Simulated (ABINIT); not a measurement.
# Penn's one-gap model for the electronic dielectric constant of SrCl₂

## Problem

Strontium chloride in its cubic fluorite structure is a transparent ionic crystal. At photon energies well below its gap, but above its lattice vibrations, its refractive index is the square root of the electronic dielectric constant $\varepsilon_\infty$. An optical designer would like to estimate this constant from the electron density and one energy read off an absorption spectrum. Penn's model offers such an estimate, and a computed spectrum allows a test in which the peak and the dielectric constant come from the same bands.

| quantity | symbol | value | unit | origin |
| --- | --- | --- | --- | --- |
| volume of the cell | $V$ | 84.9 | Å³ | from the cell |
| valence electrons in the cell: 1 Sr × 2 + 2 Cl × 7 | $N$ | 16 | – | counted from the periodic table |
| origin of the cell | $\text{cell}$ | measured (diffraction) | – | structure |
| k-point mesh of the calculation | $\mathbf{k}$ | 8×8×8 | – | setting of the run |
| Lorentzian broadening of the spectrum | $\eta$ | 0.05 | eV | setting of the run |
| photon energy of the highest peak of ε₂ | $E_2$ | 7.590 | eV | computed [1] |
| least direct gap | $E_{g}^{dir}$ | 5.512 | eV | computed [2] |
| electronic dielectric constant, sum over all computed transitions | $\varepsilon_\infty$ | 3.215 | – | computed [1] |

[1] Computed: ABINIT 10.8.3, DFT, PBE, plane waves with norm-conserving potentials (PseudoDojo), scalar-relativistic, independent-particle linear optical response without local fields.

[2] Computed: ABINIT 10.8.3, DFT, PBE, plane waves with norm-conserving potentials (PseudoDojo), scalar-relativistic, ground state, bands on a dense mesh and velocity matrix elements.

Constants: $\hbar^2/2m_0$ = 3.81 eV Å²; $e^2/4\pi\varepsilon_0$ = 14.4 eV Å.

The cell is a measured one; starting structures of one or more of the runs came from the Crystallography Open Database.

1. Derive the one-oscillator formula for $\varepsilon_\infty$ and Penn's correction to it.
2. Evaluate both with the average gap placed at the highest peak of the computed $\varepsilon_2$.
3. Find the average gap that reproduces the computed $\varepsilon_\infty$, and decide why it differs from the peak energy.

## From the absorption spectrum to one oscillator

The Kramers–Kronig relation at zero frequency and the f-sum rule are

$$\varepsilon_1(0)=1+\frac{2}{\pi}\int_0^\infty\frac{\varepsilon_2(\omega)}{\omega}\,d\omega,\qquad \int_0^\infty\omega\,\varepsilon_2(\omega)\,d\omega=\frac{\pi}{2}\,\omega_p^2 .$$

The first approximation is to let the valence electrons alone exhaust the sum rule. The second is to put all their strength at one energy $E_P$. Then

$$\varepsilon_{1\mathrm{osc}}=1+\left(\frac{\hbar\omega_p}{E_P}\right)^2 .$$

## Penn's spherical zone boundary

Penn treats the valence electrons as nearly free, with one gap $E_P$ on a spherical zone boundary of radius $k_F$. An electron at $k=\kappa k_F$ is coupled to the plane wave shifted by $-2k_F$ along its own direction. The free energies of the two waves differ by $D=4E_F(1-\kappa)$, and the gap raises the transition energy to $W=\sqrt{D^2+E_P^2}$. The momentum matrix element is $\hbar k_FE_P/W$, directed along $\mathbf{k}$. Averaging over directions and summing over the filled sphere gives

$$\varepsilon=1+(\hbar\omega_p)^2\int_0^1\kappa^2\,\frac{4E_FE_P^2}{W^5}\,d\kappa .$$

Penn's factor follows from a further approximation: $W$ is set equal to $E_P$ in the shell where $D<E_P$, and the rest of the sphere is ignored. With $x=E_P/4E_F$,

$$\varepsilon_{\mathrm{Penn}}=1+A\left(\frac{\hbar\omega_p}{E_P}\right)^2,\qquad A=\frac{1}{x}\int_{1-x}^{1}\kappa^2\,d\kappa=1-x+\frac{x^2}{3}.$$

## The estimate with the gap at the peak

The valence-electron density is

$$n=\frac{N}{V}=\frac{16}{84.90\ \text{Å}^3}=0.1885\ \text{Å}^{-3}.$$

The plasma energy follows from

$$\hbar\omega_p=\sqrt{8\pi n\,\frac{e^2}{4\pi\varepsilon_0}\,\frac{\hbar^2}{2m_0}} .$$

Here $8\pi n=4.738\ \text{Å}^{-3}$, so that

$$\hbar\omega_p=\sqrt{4.738\times14.40\times3.810}\ \text{eV}=16.12\ \text{eV}.$$

The units under the root are Å⁻³ · eV Å · eV Å² = eV².

The Fermi wavenumber and energy are

$$k_F=(3\pi^2n)^{1/3}=(3\pi^2\times0.1885)^{1/3}\ \text{Å}^{-1}=1.774\ \text{Å}^{-1},$$

$$E_F=\frac{\hbar^2k_F^2}{2m_0}=3.810\times1.774^2\ \text{eV}=11.99\ \text{eV}.$$

With $E_P$ set equal to the peak energy $E_2=7.590$ eV,

$$x=\frac{7.590}{4\times11.99}=0.1583,\qquad A=1-0.1583+\frac{0.1583^2}{3}=0.8501 .$$

The two estimates are therefore

$$\varepsilon_{1\mathrm{osc}}=1+\left(\frac{16.12}{7.590}\right)^2=5.511,$$

$$\varepsilon_{\mathrm{Penn}}=1+0.8501\left(\frac{16.12}{7.590}\right)^2=4.835 .$$

## The gap that reproduces the full spectrum

Inverting the one-oscillator formula, with $A=1$, gives

$$E_P=\frac{\hbar\omega_p}{\sqrt{\varepsilon_\infty-1}}=\frac{16.12\ \text{eV}}{\sqrt{3.215-1}}=10.83\ \text{eV}.$$

Its ratio to the least direct gap is

$$\frac{E_P}{E_g^{dir}}=\frac{10.83}{5.512}=1.96 .$$

This energy stands for a weighted mean over the spectrum, not for an absorption edge. It is an effective mean, because the outermost core p shell of Sr also responds but is not counted in $N$.

| quantity | this estimate | held against | unit | estimate less reference |
| --- | --- | --- | --- | --- |
| dielectric constant by Penn's model, against the program's sum over transitions (independent particles, no local fields) | 4.835 | 3.215 (a) | – | +1.62 (+50 %) |
| average gap against the position of the highest ε₂ peak | 10.83 | 7.590 (a) | eV | +3.24 (+43 %) |

(a) Full calculation, as in [1].

If Penn's factor is kept in the inversion, the gap is multiplied by $\sqrt A$. Since $A$ is about 0.8 there, the required gap falls to roughly 10 eV, still well above the peak.

## Why the peak energy gives too much response

The reference is a sum over computed transitions of independent particles, without local fields. Penn's formula exceeds it by half. Because peak and reference share one band structure, the error of the functional is not the cause. What remains is the model's treatment of the spectrum's shape and of the electron count.

One source of excess lies in the derivation itself: Penn's shell replaces a smooth weight by a step. For small $x$, with $u=D/E_P$, the step contributes 1, whereas the integral itself contributes

$$\int_0^\infty\frac{du}{(1+u^2)^{5/2}}=\frac{2}{3}.$$

The missing third arises because most transitions lie above the gap energy and respond less at zero frequency than the step assumes. With the factor $\kappa^2=(1-xu)^2$ kept and $E_P$ at the peak, the full integral replaces $A$ by $\frac{2}{3}-\frac{2x}{3}+\frac{x^2}{3}$, which is about 0.57; its upper limit can be taken as infinite with negligible error. This lowers the estimate to about 3.6 and removes most of the excess. That the same correction explains the miss in the real crystal is an argument, not a proof, since its bands are far from nearly free. The gap needed to match the reference then drops to about 8 eV, near the peak.

The remaining excess, about 0.4, can be argued to come largely from the chlorine s electrons. They lie far below the upper valence bands, yet supply four of the sixteen electrons in $N$. Removing them outright would take off some 0.6 to 0.7, while the uncounted Sr p shell acts in the opposite direction. The closeness of the improved estimate thus rests partly on compensation.

The peak position is also uncertain. With narrow broadening on a finite mesh, the highest point of $\varepsilon_2$ can move by some tenths of an eV. A shift of 0.3 eV changes Penn's estimate by about 0.3, too little to explain the original miss.

For SrCl₂, then, the usual Penn formula with the peak energy gives an upper-side estimate, too high by about a fifth in refractive index against this calculation. The crystal's own constant is probably lower than the computed one, since the semilocal functional makes the gap too small and local fields usually reduce the response.

## Range of validity

The formula describes an undoped insulator at photon energies far below the gap and above the lattice vibrations. Near the gap, the full $\varepsilon_2$ with electron–hole attraction is needed; at lower frequencies, the displacement of the ions adds to the dielectric constant.

Thermal excitation across this wide gap is negligible in the solid, so temperature enters mainly through the volume and the bands. Doping that creates free carriers adds a Drude term. In particles only a few lattice constants across, surface states and confinement replace the bulk spectrum.

The nearly-free-electron picture requires $x\ll1$ and a weak lattice potential. The first condition is fairly well met here, but the second is doubtful in an ionic chloride, whose valence electrons are held close to the anions. In the limit of strong localisation, a description by ionic polarisabilities and local fields takes over.

Measured cost of this study's runs, whether or not they are used above (ABINIT, PBE, SrCl2, 3 atoms, k-mesh 8×8×8, cutoff 70 Ry), on shared hosts:

| run | hardware | wall time |
| --- | --- | --- |
| SCF | 4 MPI ranks of Intel Xeon Platinum 8488C (Sapphire Rapids) | 90 s |
| optical spectrum | 4 threads of Intel Xeon Platinum 8488C (Sapphire Rapids) | 0.88 s |

Each time is that of one step. Some steps read the files of earlier runs, which need not all be listed here.
